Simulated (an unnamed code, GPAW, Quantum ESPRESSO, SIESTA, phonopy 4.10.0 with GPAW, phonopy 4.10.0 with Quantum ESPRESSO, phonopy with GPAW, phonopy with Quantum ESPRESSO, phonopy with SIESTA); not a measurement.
# ZrO2 (Cubic zirconia): modes at Γ in several programs, part 2 of 3

Wanted: relaxed cell and Γ modes of ZrO2 (Cubic zirconia), from more than one program.

unnamed code; DFT PBE, scalar-relativistic, plane waves, PAW (first level; the others are named where they enter).

So far, highest optical zone-centre mode (no LO-TO term) (cm⁻¹): step 5 (linear response in the unnamed code) 549.

The database entry behind the starting cell differs from later determinations by our own check (about 0.5 % short), so it need not match the best structure at ambient conditions.

**6. Relaxing the cell, Quantum ESPRESSO PBE**

A level has its own equilibrium cell, which is sought here; levels that aren't relaxed below take the first one's cell. Plane waves with GBRV ultrasoft potentials: the basis doesn't move with the atoms and converges with the cutoff.

This step: DFT PBE, plane waves, GBRV ultrasoft pseudopotentials (Quantum ESPRESSO 7.5).

File relax.py:

```python
import os
import numpy as np
from ase.io import read, write
from ase.calculators.espresso import Espresso, EspressoProfile
from ase.constraints import FixSymmetry
from ase.optimize import BFGS
from ase.filters import FrechetCellFilter

def calculator(label):
    return Espresso(profile=EspressoProfile(command='mpirun -n 2 pw.x -nk 2', pseudo_dir=os.path.abspath('pseudo')), directory=label,
                    pseudopotentials={'Zr': 'Zr.upf', 'O': 'O.upf'}, kpts=(8, 8, 8),
                    input_data=dict(ecutwfc=61.0, ecutrho=366.0, occupations='smearing', smearing='gaussian', degauss=0.002, conv_thr=1e-10,
                                    mixing_beta=0.7, electron_maxstep=200, tprnfor=True, tstress=True))

atoms = read('POSCAR')
atoms.set_constraint(FixSymmetry(atoms, symprec=1e-3))
atoms.calc = calculator('relax')
opt = BFGS(FrechetCellFilter(atoms), trajectory='relax.traj')
if not opt.run(fmax=0.002, steps=80):
    raise RuntimeError('relaxation not converged')
print('cell', atoms.cell.cellpar().round(4), 'volume per atom', round(atoms.get_volume() / len(atoms), 4))
```

File POSCAR:

```
Zr O 
 1.0000000000000000
    -2.5579041973000001    0.0000000000000000    2.5579041973000001
     0.0000000000000000    2.5579041973000001    2.5579041973000001
    -2.5579041973000001    2.5579041973000001    0.0000000000000000
 Zr  O  
   1   2
Direct
 -0.0000000000000000  0.0000000000000000 -0.0000000000000000
  0.7500000000000001  0.7500000000000001  0.7500000000000000
  0.2500000000000000  0.2500000000000000  0.2500000000000000
```

Started as:

```console
> python relax.py
```

What it wrote:

```text
[clock times left out]
Step          Energy          fmax
BFGS:    0    -2234.105331        0.006054
BFGS:    1    -2234.105333        0.004631
BFGS:    2    -2234.105342        0.000010
cell [ 3.6179  3.6179  3.6179 60.     60.     60.    ] volume per atom 11.1615
```

Little changed from the start: no atom moved by 0.005 Å and no cell edge by 0.1 %.

Its volume is that of the first level within 0.05 %. The cutoff is raised for this step, since the stress converges more slowly than the forces and a low one would shrink the cell.

**7. Forces on displaced atoms, Quantum ESPRESSO PBE (own cell)**

At the zone centre all cells move alike, so single atoms of the unit cell are moved, by 0.02 Å along the few directions that symmetry leaves unlike.

File forces.py:

```python
import os
import numpy as np
from ase.io import read, write
from ase.calculators.espresso import Espresso, EspressoProfile
from glob import glob

def calculator(label):
    return Espresso(profile=EspressoProfile(command='mpirun -n 2 pw.x -nk 2', pseudo_dir=os.path.abspath('pseudo')), directory=label,
                    pseudopotentials={'Zr': 'Zr.upf', 'O': 'O.upf'}, kpts=(8, 8, 8),
                    input_data=dict(ecutwfc=45.0, ecutrho=270.0, occupations='smearing', smearing='gaussian', degauss=0.002, conv_thr=1e-10,
                                    mixing_beta=0.7, electron_maxstep=200, tprnfor=True, tstress=False))

forces = []
for name in sorted(glob('POSCAR-*')):
    atoms = read(name, format='vasp')
    atoms.calc = calculator(name.replace('POSCAR', 'disp'))
    forces.append(atoms.get_forces())
    print(name, 'energy', round(atoms.get_potential_energy(), 6), 'eV  largest force', round(float(abs(forces[-1]).max()), 5), 'eV/A', flush=True)
np.save('forces.npy', np.array(forces))
```

File POSCAR:

```
Zr O 
 1.0000000000000000
    -2.5582178999999998    0.0000000000000000    2.5582178999999998
     0.0000000000000000    2.5582178999999998    2.5582178999999998
    -2.5582178999999998    2.5582178999999998    0.0000000000000000
 Zr  O  
   1   2
Direct
 -0.0000000000000000  0.0000000000000000 -0.0000000000000000
  0.7500000000000000  0.7500000000000000  0.7500000000000000
  0.2500000000000000  0.2500000000000000  0.2500000000000000
```

File displace.py:

```python
import phonopy
from phonopy.interface.calculator import read_crystal_structure, write_supercells_with_displacements

cell, info = read_crystal_structure('POSCAR', interface_mode='vasp')
ph = phonopy.Phonopy(cell, supercell_matrix=[1, 1, 1], primitive_matrix='P')
ph.generate_displacements(distance=0.02)
write_supercells_with_displacements('vasp', ph.supercell, ph.supercells_with_displacements)
ph.save('phonopy_disp.yaml')
print(len(ph.supercells_with_displacements), 'displaced supercells of', len(ph.supercell), 'atoms')
```

Started as:

```console
> python displace.py
> python forces.py
```

What it wrote:

```text
POSCAR-001 energy -2234.085609 eV  largest force 0.05922 eV/A
POSCAR-002 energy -2234.084457 eV  largest force 0.14054 eV/A
```

The largest force components lie between 0.059 and 0.14 eV/Å. The forces are taken at 45 Ry, well under the cutoff of the relaxation, so they carry a larger basis error.

**8. Force constants by phonopy, Quantum ESPRESSO PBE (own cell)**

Forces over shifts give the constants, symmetry fills in the rest, and the drift of the forces is removed so that the acoustic modes vanish at Γ.

File phonons.py:

```python
import numpy as np
import phonopy

ph = phonopy.load('phonopy_disp.yaml', produce_fc=False, is_nac=False)
f = np.load('forces.npy')
ph.forces = f - f.mean(axis=1, keepdims=True)
ph.produce_force_constants()
ph.symmetrize_force_constants()
ph.run_qpoints([[0, 0, 0]])
print('THz', np.round(ph.qpoints.frequencies[0], 3))
ph.set_irreps([0, 0, 0], degeneracy_tolerance=0.05)
ph.show_irreps()
```

Started as:

```console
> python phonons.py
```

What it wrote:

```text
THz [-0.    -0.     0.     6.57   6.57   6.57  16.483 16.483 16.483]

-------------------------------
  Irreducible representations
-------------------------------
q-point: [0. 0. 0.]
Point group: m-3m
Point group at q-point: m-3m

Original rotation matrices:

     1         2         3         4         5         6
 --------  --------  --------  --------  --------  --------
  1  0  0  -1  0  0   1  1  1  -1 -1 -1   0  1  0   0 -1  0
  0  1  0   0 -1  0   0  0 -1   0  0  1   1  0  0  -1  0  0
  0  0  1   0  0 -1  -1  0  0   1  0  0  -1 -1 -1   1  1  1

     7         8         9        10        11        12
 --------  --------  --------  --------  --------  --------
  0  0 -1   0  0  1   0  0  1   0  0 -1  -1  0  0   1  0  0
  1  1  1  -1 -1 -1  -1 -1 -1   1  1  1   0 -1  0   0  1  0
  0 -1  0   0  1  0   1  0  0  -1  0  0   1  1  1  -1 -1 -1

    13        14        15        16        17        18
 --------  --------  --------  --------  --------  --------
 -1 -1 -1   1  1  1   0 -1  0   0  1  0   0  0  1   0  0 -1
  0  0  1   0  0 -1  -1  0  0   1  0  0   0  1  0   0 -1  0
  0  1  0   0 -1  0   0  0 -1   0  0  1  -1 -1 -1   1  1  1

    19        20        21        22        23        24
 --------  --------  --------  --------  --------  --------
 -1  0  0   1  0  0  -1 -1 -1   1  1  1   0 -1  0   0  1  0
  0  0 -1   0  0  1   1  0  0  -1  0  0   1  1  1  -1 -1 -1
  0 -1  0   0  1  0   0  0  1   0  0 -1  -1  0  0   1  0  0

    25        26        27        28        29        30
 --------  --------  --------  --------  --------  --------
  1  0  0  -1  0  0   1  1  1  -1 -1 -1   0  1  0   0 -1  0
 -1 -1 -1   1  1  1   0 -1  0   0  1  0   0  0  1   0  0 -1
  0  1  0   0 -1  0   0  0 -1   0  0  1   1  0  0  -1  0  0

    31        32        33        34        35        36
 --------  --------  --------  --------  --------  --------
  0  0 -1   0  0  1  -1 -1 -1   1  1  1   0 -1  0   0  1  0
[...]
37        38        39        40        41        42
 --------  --------  --------  --------  --------  --------
[...]
43        44        45        46        47        48
 --------  --------  --------  --------  --------  --------
[...]
Transformation matrix:

-0.500  0.000 -0.500
 0.000  0.500  0.500
 0.500  0.500  0.000

Rotation matrices after transformation matrix:

     E         i        C4        S4       C4^2       sgh
 --------  --------  --------  --------  --------  --------
[...]
C4        S4       C4^2       sgh       C2        sgd
 --------  --------  --------  --------  --------  --------
[...]
C4^2       sgh       C2        sgd       C3        S6
 --------  --------  --------  --------  --------  --------
[...]
C2        sgd       C3        S6        C4        S4
 --------  --------  --------  --------  --------  --------
[...]
C3        S6        C2        sgd       C3        S6
 --------  --------  --------  --------  --------  --------
[...]
C4        S4        C3        S6        C4        S4
 --------  --------  --------  --------  --------  --------
[...]
0  1  0   0 -1  0   0  0  1   0  0 -1   0  0  1   0  0 -1
  1  0  0  -1  0  0   1  0  0  -1  0  0   0 -1  0   0  1  0

    C3        S6        C2        sgd       C3        S6
 --------  --------  --------  --------  --------  --------
  0 -1  0   0  1  0  -1  0  0   1  0  0   0 -1  0   0  1  0
  0  0  1   0  0 -1   0  0  1   0  0 -1   0  0 -1   0  0  1
 -1  0  0   1  0  0   0  1  0   0 -1  0   1  0  0  -1  0  0

    C2        sgd       C3        S6        C4        S4
 --------  --------  --------  --------  --------  --------
 -1  0  0   1  0  0   0  1  0   0 -1  0   1  0  0  -1  0  0
  0  0 -1   0  0  1   0  0 -1   0  0  1   0  0 -1   0  0  1
  0 -1  0   0  1  0  -1  0  0   1  0  0   0  1  0   0 -1  0

Character table:

  1 (  -0.000): T1u
    ( 3,   0.0) ( 3, 180.0) ( 1,   0.0) ( 1, 180.0) ( 1, 180.0) ( 1,   0.0)
    ( 1,   0.0) ( 1, 180.0) ( 1, 180.0) ( 1,   0.0) ( 1, 180.0) ( 1,   0.0)
    ( 1, 180.0) ( 1,   0.0) ( 1, 180.0) ( 1,   0.0) ( 0,   0.0) ( 0,   0.0)
    ( 1, 180.0) ( 1,   0.0) ( 0,   0.0) ( 0,   0.0) ( 1,   0.0) ( 1, 180.0)
    ( 0,   0.0) ( 0,   0.0) ( 1, 180.0) ( 1,   0.0) ( 0,   0.0) ( 0,   0.0)
    ( 1,   0.0) ( 1, 180.0) ( 0,   0.0) ( 0,   0.0) ( 1,   0.0) ( 1, 180.0)
    ( 0,   0.0) ( 0,   0.0) ( 1, 180.0) ( 1,   0.0) ( 0,   0.0) ( 0,   0.0)
    ( 1, 180.0) ( 1,   0.0) ( 0,   0.0) ( 0,   0.0) ( 1,   0.0) ( 1, 180.0)

  4 (   6.570): T1u
    ( 3,   0.0) ( 3, 180.0) ( 1,   0.0) ( 1, 180.0) ( 1, 180.0) ( 1,   0.0)
    ( 1,   0.0) ( 1, 180.0) ( 1, 180.0) ( 1,   0.0) ( 1, 180.0) ( 1,   0.0)
    ( 1, 180.0) ( 1,   0.0) ( 1, 180.0) ( 1,   0.0) ( 0,   0.0) ( 0,   0.0)
    ( 1, 180.0) ( 1,   0.0) ( 0,   0.0) ( 0,   0.0) ( 1,   0.0) ( 1, 180.0)
    ( 0,   0.0) ( 0,   0.0) ( 1, 180.0) ( 1,   0.0) ( 0,   0.0) ( 0,   0.0)
    ( 1,   0.0) ( 1, 180.0) ( 0,   0.0) ( 0,   0.0) ( 1,   0.0) ( 1, 180.0)
    ( 0,   0.0) ( 0,   0.0) ( 1, 180.0) ( 1,   0.0) ( 0,   0.0) ( 0,   0.0)
    ( 1, 180.0) ( 1,   0.0) ( 0,   0.0) ( 0,   0.0) ( 1,   0.0) ( 1, 180.0)

  7 (  16.483): T2g
    ( 3,   0.0) ( 3,   0.0) ( 1, 180.0) ( 1, 180.0) ( 1, 180.0) ( 1, 180.0)
    ( 1, 180.0) ( 1, 180.0) ( 1, 180.0) ( 1, 180.0) ( 1,   0.0) ( 1,   0.0)
    ( 1, 180.0) ( 1, 180.0) ( 1,   0.0) ( 1,   0.0) ( 0,   0.0) ( 0,   0.0)
    ( 1,   0.0) ( 1,   0.0) ( 0,   0.0) ( 0,   0.0) ( 1, 180.0) ( 1, 180.0)
    ( 0,   0.0) ( 0,   0.0) ( 1,   0.0) ( 1,   0.0) ( 0,   0.0) ( 0,   0.0)
    ( 1, 180.0) ( 1, 180.0) ( 0,   0.0) ( 0,   0.0) ( 1, 180.0) ( 1, 180.0)
    ( 0,   0.0) ( 0,   0.0) ( 1,   0.0) ( 1,   0.0) ( 0,   0.0) ( 0,   0.0)
    ( 1,   0.0) ( 1,   0.0) ( 0,   0.0) ( 0,   0.0) ( 1, 180.0) ( 1, 180.0)
```

Numbers from this step:

| Property | Result |
| --- | --- |
| highest optical zone-centre mode (no LO-TO term) | 549.8 cm⁻¹ |
| lowest optical zone-centre mode | 219.2 cm⁻¹ |

No LO-TO term; unit eigenvectors of the mass-weighted matrix. The modes at Γ (shares of kinetic energy by element, %):

| mode | frequency (cm⁻¹) | symmetry | Zr % | O % |
| --- | --- | --- | --- | --- |
| 1 | 0.0 | T1u | 74 | 26 |
| 2 | 0.0 | T1u | 74 | 26 |
| 3 | 0.0 | T1u | 74 | 26 |
| 4 | 219.2 | T1u | 26 | 74 |
| 5 | 219.2 | T1u | 26 | 74 |
| 6 | 219.2 | T1u | 26 | 74 |
| 7 | 549.8 | T2g | 0 | 100 |
| 8 | 549.8 | T2g | 0 | 100 |
| 9 | 549.8 | T2g | 0 | 100 |

The highest optical mode goes from 548.7 cm⁻¹ in the first level to 549.8 cm⁻¹ in its own cell, of the same volume.

**9. Side by side: unnamed-code PBE and Quantum ESPRESSO PBE GBRV ultrasoft 45 (own cell)**

Modes are matched by rank at each shared wavevector, so modes of unlike symmetry can be paired where their order differs.

Numbers from this step:

```yaml
root_mean_square_difference: 0.82 cm⁻¹
largest_difference: 1.08 cm⁻¹
```

Mode numbers are those of the first run; the acoustic modes at Γ are left out. Frequencies side by side, by row:

| q (reciprocal lattice) | mode | unnamed-code PBE (cm⁻¹) | Quantum ESPRESSO PBE GBRV ultrasoft 45 (own cell) (cm⁻¹) |
| --- | --- | --- | --- |
| 0 0 0 | 4 | 219.6 | 219.2 |
| 0 0 0 | 5 | 219.6 | 219.2 |
| 0 0 0 | 6 | 219.6 | 219.2 |
| 0 0 0 | 7 | 548.7 | 549.8 |
| 0 0 0 | 8 | 548.7 | 549.8 |
| 0 0 0 | 9 | 548.7 | 549.8 |

The largest difference on the solved modes is 1.08 cm⁻¹, 0.20 % of the first level's highest frequency.

**10. Forces on displaced atoms, GPAW PBE**

Plane waves don't move with the atoms and converge with the cutoff; the PAW setups add fixed atomic parts.

This step: DFT PBE, scalar-relativistic, plane waves, GPAW PAW setups (GPAW 26.7.0).

File forces.py:

```python
import os
import numpy as np
from ase.io import read, write
from gpaw import GPAW, PW, FermiDirac
from glob import glob
from ase.parallel import parprint, world

def calculator(label):
    return GPAW(mode=PW(400), xc='PBE', kpts={'size': (8, 8, 8), 'gamma': True}, occupations=FermiDirac(0.01),
                convergence={'forces': 1e-4, 'density': 1e-7}, maxiter=200, txt=label + '.txt')

forces = []
for name in sorted(glob('POSCAR-*')):
    atoms = read(name, format='vasp')
    atoms.calc = calculator(name.replace('POSCAR', 'disp'))
    forces.append(atoms.get_forces())
    parprint(name, 'energy', round(atoms.get_potential_energy(), 6), 'eV  largest force', round(float(abs(forces[-1]).max()), 5), 'eV/A', flush=True)
if world.rank == 0:
    np.save('forces.npy', np.array(forces))
```

File POSCAR:

```
Zr O 
 1.0000000000000000
    -2.5579041973000001    0.0000000000000000    2.5579041973000001
     0.0000000000000000    2.5579041973000001    2.5579041973000001
    -2.5579041973000001    2.5579041973000001    0.0000000000000000
 Zr  O  
   1   2
Direct
 -0.0000000000000000  0.0000000000000000 -0.0000000000000000
  0.7500000000000001  0.7500000000000001  0.7500000000000000
  0.2500000000000000  0.2500000000000000  0.2500000000000000
```

displace.py is that of step 7.

Started as:

```console
> python displace.py
> mpirun -n 2 gpaw python forces.py
```

What it wrote:

```text
POSCAR-001 energy -24.238365 eV  largest force 0.06344 eV/A
POSCAR-002 energy -24.237361 eV  largest force 0.12732 eV/A
```

Numbers from this step:

- net force left over, by displaced cell: 5.00e-5, 2.30e-4 eV/Å

The largest force components lie between 0.063 and 0.13 eV/Å.

**11. Force constants by phonopy, GPAW PBE**

phonons.py is that of step 8.

Started as:

```console
> python phonons.py
```

What it wrote:

```text
THz [ 0.     0.     0.     6.799  6.799  6.799 15.526 15.526 15.526]

-------------------------------
  Irreducible representations
-------------------------------
q-point: [0. 0. 0.]
Point group: m-3m
Point group at q-point: m-3m

Original rotation matrices:

     1         2         3         4         5         6
 --------  --------  --------  --------  --------  --------
  1  0  0  -1  0  0   1  1  1  -1 -1 -1   0  1  0   0 -1  0
  0  1  0   0 -1  0   0  0 -1   0  0  1   1  0  0  -1  0  0
  0  0  1   0  0 -1  -1  0  0   1  0  0  -1 -1 -1   1  1  1

     7         8         9        10        11        12
 --------  --------  --------  --------  --------  --------
  0  0 -1   0  0  1   0  0  1   0  0 -1  -1  0  0   1  0  0
  1  1  1  -1 -1 -1  -1 -1 -1   1  1  1   0 -1  0   0  1  0
  0 -1  0   0  1  0   1  0  0  -1  0  0   1  1  1  -1 -1 -1

    13        14        15        16        17        18
 --------  --------  --------  --------  --------  --------
 -1 -1 -1   1  1  1   0 -1  0   0  1  0   0  0  1   0  0 -1
  0  0  1   0  0 -1  -1  0  0   1  0  0   0  1  0   0 -1  0
  0  1  0   0 -1  0   0  0 -1   0  0  1  -1 -1 -1   1  1  1

    19        20        21        22        23        24
 --------  --------  --------  --------  --------  --------
 -1  0  0   1  0  0  -1 -1 -1   1  1  1   0 -1  0   0  1  0
  0  0 -1   0  0  1   1  0  0  -1  0  0   1  1  1  -1 -1 -1
  0 -1  0   0  1  0   0  0  1   0  0 -1  -1  0  0   1  0  0

    25        26        27        28        29        30
 --------  --------  --------  --------  --------  --------
  1  0  0  -1  0  0   1  1  1  -1 -1 -1   0  1  0   0 -1  0
 -1 -1 -1   1  1  1   0 -1  0   0  1  0   0  0  1   0  0 -1
  0  1  0   0 -1  0   0  0 -1   0  0  1   1  0  0  -1  0  0

    31        32        33        34        35        36
 --------  --------  --------  --------  --------  --------
  0  0 -1   0  0  1  -1 -1 -1   1  1  1   0 -1  0   0  1  0
[...]
37        38        39        40        41        42
 --------  --------  --------  --------  --------  --------
[...]
43        44        45        46        47        48
 --------  --------  --------  --------  --------  --------
[...]
Transformation matrix:

-0.500  0.000 -0.500
 0.000  0.500  0.500
 0.500  0.500  0.000

Rotation matrices after transformation matrix:

     E         i        C4        S4       C4^2       sgh
 --------  --------  --------  --------  --------  --------
[...]
C4        S4       C4^2       sgh       C2        sgd
 --------  --------  --------  --------  --------  --------
[...]
C4^2       sgh       C2        sgd       C3        S6
 --------  --------  --------  --------  --------  --------
[...]
C2        sgd       C3        S6        C4        S4
 --------  --------  --------  --------  --------  --------
[...]
C3        S6        C2        sgd       C3        S6
 --------  --------  --------  --------  --------  --------
[...]
C4        S4        C3        S6        C4        S4
 --------  --------  --------  --------  --------  --------
[...]
0  1  0   0 -1  0   0  0  1   0  0 -1   0  0  1   0  0 -1
  1  0  0  -1  0  0   1  0  0  -1  0  0   0 -1  0   0  1  0

    C3        S6        C2        sgd       C3        S6
 --------  --------  --------  --------  --------  --------
  0 -1  0   0  1  0  -1  0  0   1  0  0   0 -1  0   0  1  0
  0  0  1   0  0 -1   0  0  1   0  0 -1   0  0 -1   0  0  1
 -1  0  0   1  0  0   0  1  0   0 -1  0   1  0  0  -1  0  0

    C2        sgd       C3        S6        C4        S4
 --------  --------  --------  --------  --------  --------
 -1  0  0   1  0  0   0  1  0   0 -1  0   1  0  0  -1  0  0
  0  0 -1   0  0  1   0  0 -1   0  0  1   0  0 -1   0  0  1
  0 -1  0   0  1  0  -1  0  0   1  0  0   0  1  0   0 -1  0

Character table:

  1 (   0.000): T1u
    ( 3,   0.0) ( 3, 180.0) ( 1,   0.0) ( 1, 180.0) ( 1, 180.0) ( 1,   0.0)
    ( 1,   0.0) ( 1, 180.0) ( 1, 180.0) ( 1,   0.0) ( 1, 180.0) ( 1,   0.0)
    ( 1, 180.0) ( 1,   0.0) ( 1, 180.0) ( 1,   0.0) ( 0,   0.0) ( 0,   0.0)
    ( 1, 180.0) ( 1,   0.0) ( 0,   0.0) ( 0,   0.0) ( 1,   0.0) ( 1, 180.0)
    ( 0,   0.0) ( 0,   0.0) ( 1, 180.0) ( 1,   0.0) ( 0,   0.0) ( 0,   0.0)
    ( 1,   0.0) ( 1, 180.0) ( 0,   0.0) ( 0,   0.0) ( 1,   0.0) ( 1, 180.0)
    ( 0,   0.0) ( 0,   0.0) ( 1, 180.0) ( 1,   0.0) ( 0,   0.0) ( 0,   0.0)
    ( 1, 180.0) ( 1,   0.0) ( 0,   0.0) ( 0,   0.0) ( 1,   0.0) ( 1, 180.0)

  4 (   6.799): T1u
    ( 3,   0.0) ( 3, 180.0) ( 1,   0.0) ( 1, 180.0) ( 1, 180.0) ( 1,   0.0)
    ( 1,   0.0) ( 1, 180.0) ( 1, 180.0) ( 1,   0.0) ( 1, 180.0) ( 1,   0.0)
    ( 1, 180.0) ( 1,   0.0) ( 1, 180.0) ( 1,   0.0) ( 0,   0.0) ( 0,   0.0)
    ( 1, 180.0) ( 1,   0.0) ( 0,   0.0) ( 0,   0.0) ( 1,   0.0) ( 1, 180.0)
    ( 0,   0.0) ( 0,   0.0) ( 1, 180.0) ( 1,   0.0) ( 0,   0.0) ( 0,   0.0)
    ( 1,   0.0) ( 1, 180.0) ( 0,   0.0) ( 0,   0.0) ( 1,   0.0) ( 1, 180.0)
    ( 0,   0.0) ( 0,   0.0) ( 1, 180.0) ( 1,   0.0) ( 0,   0.0) ( 0,   0.0)
    ( 1, 180.0) ( 1,   0.0) ( 0,   0.0) ( 0,   0.0) ( 1,   0.0) ( 1, 180.0)

  7 (  15.526): T2g
    ( 3,   0.0) ( 3,   0.0) ( 1, 180.0) ( 1, 180.0) ( 1, 180.0) ( 1, 180.0)
    ( 1, 180.0) ( 1, 180.0) ( 1, 180.0) ( 1, 180.0) ( 1,   0.0) ( 1,   0.0)
    ( 1, 180.0) ( 1, 180.0) ( 1,   0.0) ( 1,   0.0) ( 0,   0.0) ( 0,   0.0)
    ( 1,   0.0) ( 1,   0.0) ( 0,   0.0) ( 0,   0.0) ( 1, 180.0) ( 1, 180.0)
    ( 0,   0.0) ( 0,   0.0) ( 1,   0.0) ( 1,   0.0) ( 0,   0.0) ( 0,   0.0)
    ( 1, 180.0) ( 1, 180.0) ( 0,   0.0) ( 0,   0.0) ( 1, 180.0) ( 1, 180.0)
    ( 0,   0.0) ( 0,   0.0) ( 1,   0.0) ( 1,   0.0) ( 0,   0.0) ( 0,   0.0)
    ( 1,   0.0) ( 1,   0.0) ( 0,   0.0) ( 0,   0.0) ( 1, 180.0) ( 1, 180.0)
```

Worked out from the results:

| Quantity | Value |
| --- | --- |
| highest optical zone-centre mode (no LO-TO term) | 517.9 cm⁻¹ |
| lowest optical zone-centre mode | 226.8 cm⁻¹ |

No LO-TO term; unit eigenvectors of the mass-weighted matrix. The modes at Γ (shares of kinetic energy by element, %):

| mode | frequency (cm⁻¹) | symmetry | Zr % | O % |
| --- | --- | --- | --- | --- |
| 1 | 0.0 | T1u | 74 | 26 |
| 2 | 0.0 | T1u | 74 | 26 |
| 3 | 0.0 | T1u | 74 | 26 |
| 4 | 226.8 | T1u | 26 | 74 |
| 5 | 226.8 | T1u | 26 | 74 |
| 6 | 226.8 | T1u | 26 | 74 |
| 7 | 517.9 | T2g | 0 | 100 |
| 8 | 517.9 | T2g | 0 | 100 |
| 9 | 517.9 | T2g | 0 | 100 |

The highest optical mode goes from 549 cm⁻¹ in the first level to 518 cm⁻¹ in the same cell.

[end of part 2 of 3]

[Host names and launcher messages were left out of these logs when they were recorded.]

[Logs are printed without paths, hosts, clocks, repeated set-up lines and the standing remarks that a program may print on its own settings, such as how far it seeks lower states.]

[Hosts, paths, dates, database ids (printed as entryN), source tags and the programs' standing remarks are cut or masked in the printed files.]
